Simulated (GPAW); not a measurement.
# Y L₃ ELNES/XANES of Y on a Zr site in ZrB2 from DFT, part 2 of 2

What would an atomic-resolution core-loss or X-ray measurement see at and around this defect? System: Y on a Zr site in ZrB2.

GPAW 26.7.0; X-ray absorption from dipole matrix elements to empty bands, plane-wave PAW PBE.

So far. Step 7 (Spectrum with XCH, B atom 12): Main maxima below 24 eV (height): 1.7 eV (0.87), 3.9 eV (1.28), 5.6 eV (1.76), 8.4 eV (1.61) and 14.2 eV (0.88). A K edge sees empty p states on the absorber. Step 7 (Spectrum with XCH, B atom 12): The total-energy difference is 187.40 eV. The functional leaves an error of a few eV in such absolute values.

### 8. Spectrum with XCH, B atom 22

The absorber has 3 B at 1.82 Å (trigonal planar; 4.1 Å from the defect atom).

Input file xas.py:

```python
import numpy as np
from ase import Atoms
from ase.parallel import parprint, paropen
from gpaw import GPAW, PW, FermiDirac, Mixer, MixerDif, setup_paths
from gpaw.test import gen
setup_paths.insert(0, '.')
gen('B', name='fch1s', xcname='PBE', corehole=(1, 0, 1), write_xml=True)
from gpaw.mpi import world
world.barrier()

atoms = Atoms('YZr7B16',
    cell=[[6.34, 0, 0],
     [-3.17, 5.49060106, 0],
     [0, 0, 7.066]],
    scaled_positions=[[0, 0, 0],
     [0, 0, 0.5],
     [0, 0.5, 0],
     [0.5, 0, 0],
     [0, 0.5, 0.5],
     [0.5, 0, 0.5],
     [0.5, 0.5, 0],
     [0.5, 0.5, 0.5],
     [0.3357879, 0.1678939, 0.2535435],
     [0.3357879, 0.1678939, 0.7464565],
     [0.3333333, 0.6666667, 0.2517342],
     [0.832106, 0.167894, 0.2535435],
     [0.3333333, 0.6666667, 0.7482658],
     [0.832106, 0.167894, 0.7464565],
     [0.8321061, 0.6642121, 0.2535435],
     [0.8321061, 0.6642121, 0.7464565],
     [0.1678939, 0.3357879, 0.2535435],
     [0.1678939, 0.3357879, 0.7464565],
     [0.167894, 0.832106, 0.2535435],
     [0.6666667, 0.3333333, 0.2517342],
     [0.167894, 0.832106, 0.7464565],
     [0.6666667, 0.3333333, 0.7482658],
     [0.6642121, 0.8321061, 0.2535435],
     [0.6642121, 0.8321061, 0.7464565]],
    magmoms=[0.5, 0.0, 0.0, 0.0, 0.0, 0.0, 0.0, 0.0, 0.0, 0.0, 0.0, 0.0, 0.0, 0.0, 0.0, 0.0, 0.0, 0.0, 0.0, 0.0, 0.0, 0.0, 0.0, 0.0],
    pbc=True)
atoms.calc = calc = GPAW(legacy_gpaw=True, mode=PW(400), xc='PBE', setups={21: 'fch1s'},
    kpts={'size': (4, 4, 3), 'gamma': True}, occupations=FermiDirac(0.1),
    charge=-1, mixer=MixerDif(0.05, 8, 50), maxiter=150,
    convergence={'density': 0.0001}, txt='scf.txt')
energy = atoms.get_potential_energy() + calc.get_reference_energy()
ef = calc.get_fermi_level()
out = dict(energy=energy, fermi=ef, forces=atoms.get_forces().tolist(), magmoms=atoms.get_magnetic_moments().tolist())
parprint(f'all-electron energy {energy:.4f} eV, Fermi level {ef:.4f} eV')
ev = np.array([[calc.get_eigenvalues(k, s) for k in range(len(calc.get_ibz_k_points()))] for s in range(calc.get_number_of_spins())])
out['homo'], out['lumo'], out['counts'] = ev[ev < ef].max(), ev[ev > ef].min(), sorted(set((ev < ef).sum((0, 2)).tolist()))
out['filled'] = (ev[:, 0] < ef).sum(1).tolist()

from ase.units import Ha
from gpaw.xas import dipole_matrix_elements
nb = int(calc.get_number_of_electrons() / 2) + 156
top, nb = nb, nb + 8 + nb // 12
nscf = calc.fixed_density(kpts={'size': (5, 5, 4), 'gamma': True}, nbands=nb,
    convergence={'bands': top, 'eigenstates': 1e-5}, maxiter=60, txt='nscf.txt')
cell = atoms.cell.array
ops = [cell.T @ U.T @ np.linalg.inv(cell.T) for U in nscf.wfs.kd.symmetry.op_scc]
E = np.arange(-6, 28, 0.1)
fwhm = np.interp(E, [4, 25], [0.9, 3.5])
Y, X, zero, highest = 0, 0, 1e9, 1e9
for spin in range(nscf.get_number_of_spins()):
    wfs = nscf.wfs
    A = dipole_matrix_elements(wfs.setups[21])
    eps = np.zeros((wfs.kd.nibzkpts, nb))
    d = np.zeros((3, A.shape[1], wfs.kd.nibzkpts, nb), complex)
    for kpt in wfs.kpt_u:
        if kpt.s == spin and 21 in kpt.P_ani:
            eps[kpt.k] = kpt.eps_n * Ha
            d[:, :, kpt.k] = (kpt.weight * wfs.nspins / 2) ** 0.5 * np.inner(A, kpt.P_ani[21])
    world.sum(eps)
    world.sum(d)
    T = np.einsum('amkn,bmkn->abkn', d, d.conj()).real
    T = sum(np.einsum('ai,ijkn,bj->abkn', R, T, R) for R in ops) / len(ops)
    empty = eps > ef
    zero, highest = min(zero, eps[empty].min()), min(highest, eps[:, top - 1].min())
    lines = [(eps, T, empty)] if spin == 0 else lines + [(eps, T, empty)]
for eps, T, empty in lines:
    f = np.einsum('aakn->akn', T).reshape(3, -1)
    x = eps.ravel() - zero
    w = np.interp(x, E, fwhm) / 2.35482
    g = np.exp(-0.5 * ((E[:, None] - x) / w) ** 2) / (w * (2 * np.pi) ** 0.5)
    Y = Y + (f * empty.ravel()) @ g.T
    X = X + (f * ~empty.ravel()) @ g.T
out.update(E=E.round(2).tolist(), xas=Y.tolist(), xes=X.tolist(), zero=zero, valid=highest - zero, nk=len(eps), nb=nb)
for i in range(0, len(E), 10):
    parprint(f'{E[i]:7.2f}', *(f'{v:10.3e}' for v in Y[:, i]))
import json
with paropen('out.json', 'w') as f:
    json.dump(out, f)
```

Command:

```bash
OMP_NUM_THREADS=1 mpirun -n 4 gpaw python xas.py
```

Wall time 16 min (4 MPI ranks of Arm Neoverse V1, shared host); peak memory 1 GiB; 66 min of CPU time.

The B K spectrum, B atom 22, excited-electron core hole (neutral cell) (energy from the lowest empty level; intensity scaled to a mean of 1 over the first 20 eV):

```csv
E (eV),isotropic,ε ∥ x,ε ∥ z
-2.0,0.00,0.00,0.00
-1.4,0.00,0.00,0.00
-0.8,0.00,0.00,0.01
-0.2,0.08,0.06,0.13
0.4,0.41,0.32,0.60
1.0,0.82,0.68,1.11
1.6,0.90,0.83,1.05
2.2,0.88,0.88,0.88
2.8,0.93,0.99,0.81
3.4,1.23,1.21,1.28
4.0,1.37,1.18,1.75
4.6,1.35,1.02,2.00
5.2,1.61,1.18,2.49
5.8,1.63,1.22,2.44
6.4,1.38,1.19,1.74
7.0,1.33,1.31,1.38
7.6,1.42,1.58,1.10
8.2,1.52,1.84,0.88
8.8,1.53,1.94,0.72
9.4,1.56,2.00,0.67
10.0,1.55,1.98,0.69
10.6,1.45,1.83,0.70
11.2,1.27,1.54,0.71
11.8,1.06,1.22,0.74
12.4,0.91,1.00,0.72
13.0,0.85,0.96,0.64
13.6,0.86,1.02,0.53
14.2,0.86,1.07,0.45
14.8,0.83,1.04,0.41
15.4,0.74,0.90,0.41
16.0,0.60,0.70,0.40
16.6,0.47,0.51,0.40
17.2,0.38,0.38,0.39
17.8,0.34,0.31,0.42
18.4,0.34,0.27,0.47
19.0,0.36,0.26,0.55
19.6,0.39,0.27,0.63
20.2,0.41,0.28,0.67
20.8,0.44,0.31,0.68
21.4,0.47,0.36,0.69
22.0,0.52,0.42,0.72
22.6,0.59,0.49,0.78
23.2,0.66,0.57,0.83
23.8,0.71,0.64,0.87
24.4,0.74,0.68,0.87
25.0,0.75,0.70,0.85
25.6,0.73,0.68,0.81
26.2,0.68,0.64,0.76
26.8,0.63,0.59,0.71
```

Main maxima below 24 eV (height): 3.8 eV (1.40), 5.5 eV (1.68) and 9.7 eV (1.57). 

The total-energy difference is 187.46 eV.

### 9. The sites side by side

```csv
atom,surroundings,onset shift (eV),energy of the highest intensity below 24 eV
12,1 B at 1.82 Å and 2 B at 1.84 Å (trigonal planar; 2.6 Å from the defect atom),+0.00,5.6
22,3 B at 1.82 Å (trigonal planar; 4.1 Å from the defect atom),+0.07,5.5
```

On one energy scale, from the first site's zero:

```csv
E (eV),atom 12,atom 22
-2.0,0.00,0.00
-1.0,0.00,0.00
0.0,0.18,0.13
1.0,0.81,0.79
2.0,0.86,0.90
3.0,0.98,0.97
4.0,1.27,1.38
5.0,1.51,1.49
6.0,1.68,1.57
7.0,1.39,1.33
8.0,1.57,1.49
9.0,1.58,1.53
10.0,1.51,1.56
11.0,1.27,1.35
12.0,0.95,1.02
13.0,0.83,0.85
14.0,0.88,0.86
15.0,0.83,0.81
16.0,0.62,0.62
17.0,0.41,0.42
18.0,0.33,0.34
19.0,0.34,0.36
20.0,0.39,0.40
21.0,0.43,0.44
22.0,0.52,0.51
23.0,0.64,0.63
24.0,0.72,0.72
25.0,0.74,0.75
26.0,0.69,0.70
```

### 10. Outcome

```json
{"absorber and edge": "Y L₃, atom 1 of the ground-state input (counted from 1)", "surroundings": "12 B at 2.57 Å (12-fold; the defect atom itself)", "highest intensity below 24 eV": "4.2 eV above the zero, height 2.73"}
```

The Y L₃ edge of atom 1, with 12 B at 2.57 Å (12-fold; the defect atom itself), has its highest intensity of the first 24 eV at 4.2 eV above the zero, 2.7 times the mean level of the first 20 eV (Gaussian full width 1.5 eV up to 4 eV, rising linearly to 3.5 eV at 25 eV). The B K spectra of the 2 sites differ in shape by up to 5 % r.m.s. after the best shift, and their zeros spread over 0.07 eV. At the Y L₃ edge of atom 1 polarisation matters most near 6.2 eV, where the curves differ by 0.3 on this scale. The hole lies in one spin channel, while the script sums the empty states of both and takes the lower zero; where the two channels are split, this blurs and shifts the curve. Only the L₃ part is meant: spin–orbit coupling of the core level isn't computed and the L₂ copy isn't added. The starting moments shrank to 0.00 μB or less, so this is hardly a magnetic state. In so small a cell the defects form an ordered array, and no site is far from one. The holes are only 6.3 Å apart, so the shape is probably not converged with cell size; no larger cell was run here.

[Logs are printed without paths, hosts, clocks, repeated set-up lines and the standing remarks that a program may print on its own settings, such as how far it seeks lower states.]

[Hosts, paths, dates, database ids (printed as entryN), source tags and the programs' standing remarks are cut or masked in the printed files.]

[Lists of maxima count a maximum above −3 eV only where it reaches 4 % of the highest in the window and stands out from its surroundings by 2 % of it (1.5 % where it reaches 55 %); shoulders and weaker maxima are passed over, and of the rest the first, up to two pre-edge ones and the few strongest are named.]
